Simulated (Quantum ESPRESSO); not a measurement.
# Calculated records

**HfS2 (P-3m1): what a setting does to the phonons**

Symmetry: P-3m1, No. 164, trigonal system. The conventional cell has a = 3.549 Å, b = 3.549 Å, c = 5.675 Å, α = 90.00°, β = 90.00°, γ = 120.00°. Nearest to Hf lie 6 S at 2.51 Å. Nearest to S lie 3 Hf at 2.51 Å. Farther neighbours and most contacts between anions are not listed.

```
CELL_PARAMETERS angstrom
3.54950 0.00000 0.00000
-1.77475 3.07396 0.00000
0.00000 0.00000 5.67529
ATOMIC_POSITIONS crystal
Hf 0.00000 0.00000 0.00000
S 0.66667 0.33333 0.74599
S 0.33333 0.66667 0.25401
```

| Quantity | Value |
| --- | --- |
| method | DFT LDA, scalar-relativistic, plane waves, PseudoDojo norm-conserving pseudopotentials |
| program | Quantum ESPRESSO 7.5 |
| settings of one run | cutoff 58 Ry, 9×9×4 k-mesh, fixed occupations, response threshold 1.00e-18, field response on, q point (0, 0, 0) |
| notes | The field response is not converged in its k mesh. Loose values of k divisions turn the lowest mode imaginary, an artefact that vanishes at the tightest setting. ε∞, the Born charges and what follows from them are probably not converged in the k mesh. These are harmonic frequencies at zero temperature: anharmonic shifts and linewidths and thermal expansion are left out. Spin-orbit coupling is left out, which can matter for the heavy elements here. The structure comes from a database and need not be the phase that is stable at ambient conditions. |
| space group after relaxation | P-3m1 |
| volume per atom | 20.6 Å³ |
| gap on the k-mesh | 0.654 eV |
| highest optical zone-centre mode (no LO-TO term) | 334.8 cm⁻¹ |
| lowest optical zone-centre mode | 154.7 cm⁻¹ |
| highest mode moved by the LO-TO term (probably not converged in the k mesh) | 326.9 cm⁻¹ |
| mean high-frequency dielectric constant (probably not converged in the k mesh) | 10.7 |
| largest Born charge in size (third of the trace) (probably not converged in the k mesh) | 5.41 e |
| mean static dielectric constant (probably not converged in the k mesh) | 34.5 |
| imaginary optical modes at the zone centre (no q mesh in this session) | none |
| shift between the two tightest values of ecutwfc | 0.010 cm⁻¹ |
| shift between the two tightest values of k divisions | 1.4 cm⁻¹ |

The step to the tightest k divisions moves no mode (acoustic ones at Γ apart) by more than 1.45 cm⁻¹. Over the series in k divisions the highest listed mode runs from 330.9 to 336.2 cm⁻¹ and the CPU time spans a factor of 36.

Measured cost of this study's runs, whether or not they are used above (LDA, HfS2, 3 atoms), on shared hosts:

| program | run | k-mesh | cutoff | hardware | runs | wall time |
| --- | --- | --- | --- | --- | --- | --- |
| Quantum ESPRESSO's pw.x | SCF | 2×2×1 to 13×13×6 | 20 Ry to 72 Ry | 8 MPI ranks of Arm Neoverse V2 | 23 | 1.4 to 18 s each |
| Quantum ESPRESSO's pw.x | cell relaxation | 9×9×4 | 70 Ry | 8 MPI ranks of Arm Neoverse V2 | 1 | 1.9 min |
| Quantum ESPRESSO's ph.x | phonons by linear response | 8×8×4 to 13×13×6 | 46 Ry to 72 Ry | 8 MPI ranks of Arm Neoverse V2 | 8 | 2.1 to 7.6 min each |
| Quantum ESPRESSO's dynmat.x | zone-centre modes, IR and Raman | 9×9×4 | 58 Ry | 1 thread of Arm Neoverse V2 | 4 | 0.51 to 0.53 s each |
| Quantum ESPRESSO's ph.x | phonons by linear response (altered settings) | 2×2×1 to 9×9×4 | 20 Ry to 58 Ry | 8 MPI ranks of Arm Neoverse V2 | 7 | 12 s to 1.7 min each |

Each time is that of one step. Some steps read the files of earlier runs, which need not all be listed here.

[Host names and launcher messages were left out of these logs when they were recorded.]

[Logs are printed without paths, hosts, clocks, repeated set-up lines and the standing remarks that a program may print on its own settings, such as how far it seeks lower states.]

[Hosts, paths, dates, database ids (printed as entryN), source tags and the programs' standing remarks are cut or masked in the printed files.]
